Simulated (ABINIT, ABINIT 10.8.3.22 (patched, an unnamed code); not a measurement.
# Converging GW for SrCl2 (Fm-3m) in ABINIT

Wanted: a converged G0W0 gap of SrCl2 (Fm-3m), or an estimate of the limit.

Method: PBE and many-body steps on it, plane waves, in ABINIT 10.8.3.22 (patched build).

This is a report of a sequence of runs, with most program output left out.

### 1. Set-up

The structure is cubic, space group Fm-3m (No. 225). The conventional cell has a = 6.977 Å, b = 6.977 Å, c = 6.977 Å, α = 90.00°, β = 90.00°, γ = 90.00°. Sr has 8 Cl at 3.02 Å nearest. Nearest to Cl lie 4 Sr at 3.02 Å. Farther neighbours and most contacts between anions are not listed.

The cell and positions come from the Crystallography Open Database and are kept as given unless a step says otherwise.

### 2. Empty states on the mesh, 2×2×2 mesh, 163 bands

This step: ABINIT 10.8.3.22 (patched build); DFT, PBE, plane waves, norm-conserving pseudopotentials.

The sums over transitions need many empty states on a uniform mesh; this step solves for them.

The input, run.abi:

```
acell 3*1.0 Angstrom
rprim 
  -0.000000000000 3.488350000000 3.488350000000
  3.488350000000 -0.000000000000 3.488350000000
  3.488350000000 3.488350000000 -0.000000000000
ntypat 2
znucl 38 17
natom 3
typat 1 2 2
xred 
  0.000000000000 0.000000000000 0.000000000000
  0.250000000000 0.250000000000 0.250000000000
  0.750000000000 0.750000000000 0.750000000000
pp_dirpath "pseudos"
pseudos "Sr.upf, Cl.upf"
ecut 28
ngkpt 2 2 2
nshiftk 1
shiftk 0 0 0
kptopt 1
chksymbreak 0
iscf -2
irdden 1
istwfk *1
nband 163
nbdbuf 14
tolwfr 1e-09
nstep 60
prtvol 0
indata_prefix "in"
outdata_prefix "out"
tmpdata_prefix "tmp"
```

The run is started by

```console
$ abinit run.abi > log
```

The job ended after 78 s (1 MPI rank of Arm Neoverse V1, shared host; peak memory 0.11 GiB).

Numbers from this step:

```
gap                                                           : 5.343 eV
k of the valence top                                          : 0.5, 0.5, 0
k of the conduction bottom                                    : 0, 0, 0
least direct gap                                              : 5.512 eV
k points computed                                             : 3
lowest point of the top converged band, above the valence top : 73.8969 eV
```

On this mesh the gap is 5.343 eV.

The density comes from a self-consistent run that is not shown.

### 3. Screening, 2×2×2 mesh, 29 bands, screening to 62.6 eV

The RPA dielectric matrix is built and inverted for each q.

This step: RPA screening on PBE, plane waves, norm-conserving pseudopotentials.

Edit run.abi of step 2 so:

```diff
@@ -21,10 +21,11 @@
 chksymbreak 0
-iscf -2
-irdden 1
 istwfk *1
-nband 163
-nbdbuf 14
-tolwfr 1e-09
-nstep 60
-prtvol 0
+occopt 1
+irdwfk 1
+optdriver 3
+nband 29
+ecuteps 2.3
+inclvkb 2
+awtr 1
+symchi 1
 indata_prefix "in"
```

The run is started by

```console
$ abinit run.abi > log
```

It took 4.2 s on 1 MPI rank; peak memory 0.16 GiB.

This step gave:

| Quantity | Value |
| --- | --- |
| ε∞ with local fields, on this mesh, along the program's q direction | 2.843 |
| the same without local fields | 3.322 |
| plasma frequency | 19.74 eV |
| plane waves in the screening matrix | 113 |

Local fields lower ε∞ by 14 %. On a Γ-centred mesh this coarse the value itself is usually too large, while a short band sum pulls it down.

### 4. 29 bands, 62.6 eV

The self-energy is evaluated for the states that the input lists, and the levels follow from it, in one-shot runs by the linearised quasiparticle equation.

This step: G0W0 on PBE, plane waves, norm-conserving pseudopotentials.

Edit run.abi of step 3 so:

```diff
@@ -24,8 +24,17 @@
 irdwfk 1
-optdriver 3
+optdriver 4
 nband 29
+gwcalctyp 0
+ecutsigx 28
+symsigma 1
+nkptgw 2
+kptgw 
+  0.5000000000 0.5000000000 0.0000000000
+  0.0000000000 0.0000000000 0.0000000000
+bdgw 
+  10 14
+  10 15
 ecuteps 2.3
-inclvkb 2
-awtr 1
-symchi 1
+irdscr 1
+ppmodel 1
 indata_prefix "in"
```

The run is started by

```console
$ abinit run.abi > log
```

The job ended after 4.2 s (1 MPI rank; peak memory 0.18 GiB).

This step gave:

| Item | Value |
| --- | --- |
| G0W0 gap on the points computed | 7.299 eV |
| starting gap on the mesh | 5.343 eV |
| k of the valence top | 0.5, 0.5, 0 |
| k of the conduction bottom | 0, 0, 0 |
| Z at the valence top | 0.824 |
| Z at the conduction bottom | 0.876 |
| least direct G0W0 gap on the computed points | 7.729 eV |

The gap on the mesh goes from 5.34 eV to 7.30 eV, a correction of +1.96 eV.

### 5. Screening, 2×2×2 mesh, 68 bands, screening to 114.3 eV

This step: RPA screening on PBE, plane waves, norm-conserving pseudopotentials.

Edit run.abi of step 4 so:

```diff
@@ -24,17 +24,8 @@
 irdwfk 1
-optdriver 4
-nband 29
-gwcalctyp 0
-ecutsigx 28
-symsigma 1
-nkptgw 2
-kptgw 
-  0.5000000000 0.5000000000 0.0000000000
-  0.0000000000 0.0000000000 0.0000000000
-bdgw 
-  10 14
-  10 15
-ecuteps 2.3
-irdscr 1
-ppmodel 1
+optdriver 3
+nband 68
+ecuteps 4.2
+inclvkb 2
+awtr 1
+symchi 1
 indata_prefix "in"
```

The run is started by

```console
$ abinit run.abi > log
```

Run time: 10 s. Hardware: 1 MPI rank; peak memory 0.2 GiB.

Numbers from this step:

```yaml
eps_infinity_with_local_fields_on_this_mesh_along_the_program_s_q_direction: 2.864
the_same_without_local_fields: 3.370
plasma_frequency: 19.74 eV
plane_waves_in_the_screening_matrix: 259
```

### 6. 68 bands, 114.3 eV

This step: G0W0 on PBE, plane waves, norm-conserving pseudopotentials.

Edit run.abi of step 5 so:

```diff
@@ -24,8 +24,17 @@
 irdwfk 1
-optdriver 3
+optdriver 4
 nband 68
+gwcalctyp 0
+ecutsigx 28
+symsigma 1
+nkptgw 2
+kptgw 
+  0.5000000000 0.5000000000 0.0000000000
+  0.0000000000 0.0000000000 0.0000000000
+bdgw 
+  10 14
+  10 15
 ecuteps 4.2
-inclvkb 2
-awtr 1
-symchi 1
+irdscr 1
+ppmodel 1
 indata_prefix "in"
```

The run is started by

```console
$ abinit run.abi > log
```

Wall time 12 s (1 MPI rank); peak memory 0.22 GiB.

This step gave:

```
G0W0 gap on the points computed              : 7.261 eV
starting gap on the mesh                     : 5.343 eV
k of the valence top                         : 0.5, 0.5, 0
k of the conduction bottom                   : 0, 0, 0
Z at the valence top                         : 0.811
Z at the conduction bottom                   : 0.864
least direct G0W0 gap on the computed points : 7.663 eV
```

Against G0W0 in ABINIT (2×2×2 mesh, 29 bands, screening to 62.6 eV, Godby-Needs plasmon pole), the gap moves by −0.038 eV.

### 7. Screening, 2×2×2 mesh, 149 bands, screening to 176.9 eV

This step: RPA screening on PBE, plane waves, norm-conserving pseudopotentials.

Edit run.abi of step 6 so:

```diff
@@ -24,17 +24,8 @@
 irdwfk 1
-optdriver 4
-nband 68
-gwcalctyp 0
-ecutsigx 28
-symsigma 1
-nkptgw 2
-kptgw 
-  0.5000000000 0.5000000000 0.0000000000
-  0.0000000000 0.0000000000 0.0000000000
-bdgw 
-  10 14
-  10 15
-ecuteps 4.2
-irdscr 1
-ppmodel 1
+optdriver 3
+nband 149
+ecuteps 6.5
+inclvkb 2
+awtr 1
+symchi 1
 indata_prefix "in"
```

The run is started by

```console
$ abinit run.abi > log
```

Elapsed: 34 s, on 1 MPI rank; peak memory 0.43 GiB.

Numbers from this step:

- ε∞ with local fields, on this mesh, along the program's q direction: 2.866
- the same without local fields: 3.374
- plasma frequency: 19.74 eV
- plane waves in the screening matrix: 459

### 8. 149 bands, 176.9 eV

This step: G0W0 on PBE, plane waves, norm-conserving pseudopotentials.

Edit run.abi of step 7 so:

```diff
@@ -24,8 +24,17 @@
 irdwfk 1
-optdriver 3
+optdriver 4
 nband 149
+gwcalctyp 0
+ecutsigx 28
+symsigma 1
+nkptgw 2
+kptgw 
+  0.5000000000 0.5000000000 0.0000000000
+  0.0000000000 0.0000000000 0.0000000000
+bdgw 
+  10 14
+  10 15
 ecuteps 6.5
-inclvkb 2
-awtr 1
-symchi 1
+irdscr 1
+ppmodel 1
 indata_prefix "in"
```

The run is started by

```console
$ abinit run.abi > log
```

Wall time 58 s (1 MPI rank); peak memory 0.48 GiB.

Numbers from this step:

| Item | Value |
| --- | --- |
| G0W0 gap on the points computed | 7.378 eV |
| starting gap on the mesh | 5.343 eV |
| k of the valence top | 0.5, 0.5, 0 |
| k of the conduction bottom | 0, 0, 0 |
| least direct G0W0 gap on the computed points | 7.768 eV |

Against G0W0 in ABINIT (2×2×2 mesh, 68 bands, screening to 114.3 eV, Godby-Needs plasmon pole), the gap moves by +0.117 eV.

### 9. Side by side

Times are wall times on 1 MPI rank of Arm Neoverse V1, shared host, good to a factor of about two. A run's time includes the screening step that it read.

```csv
run,mesh,bands,screening cutoff (eV),DFT gap (eV),gap on the mesh (eV),direct (eV),ε∞ used,time
"29 bands, 62.6 eV",2×2×2,29,62.6,5.343,7.299,7.729,2.84,8.5 s
"68 bands, 114.3 eV",2×2×2,68,114.3,5.343,7.261,7.663,2.86,22 s
"149 bands, 176.9 eV",2×2×2,149,176.9,5.343,7.378,7.768,2.87,92 s
```

### 10. Summary of results

```
29 bands, 62.6 eV   : 7.299 eV
68 bands, 114.3 eV  : 7.261 eV
149 bands, 176.9 eV : 7.378 eV
known limits        : not at the basis limit; no spin-orbit coupling; coarse k mesh
```

**Reading.** From the first rung to the last the gap moves by +0.08 eV for 11 times the time. The gap turns back along the series, so no limit is drawn from it. In the G0W0 runs levels were corrected at 2 k points alone, so a gap called «on the mesh» is the least over those, and an edge elsewhere would be missed. The 2×2×2 mesh is coarse for this cell, which bears on the long-range parts of exchange and screening. The many-body steps are scalar-relativistic: spin-orbit coupling is not in them.

[Paths, hosts, dates, memory and timing lines, banners, echoed tables and standing remarks are left out of the program output.]

[Logs are printed without paths, hosts, clocks, repeated set-up lines and the standing remarks that a program may print on its own settings, such as how far it seeks lower states.]

[Runs of the session that timed out or met a known fault of the program may be left out.]

[Hosts, paths, dates, database ids (printed as entryN), source tags and the programs' standing remarks are cut or masked in the printed files.]

[G0W0 gaps are taken among the corrected bands and points alone; a level outside them can change the order at an edge.]

[Where the unnamed code stands beside ABINIT at settings called matched, ABINIT's density can come from a denser mesh and the files from another edition; pairs whose starting gaps differed by over 0.03 eV were left out, so agreement reads better than it is.]
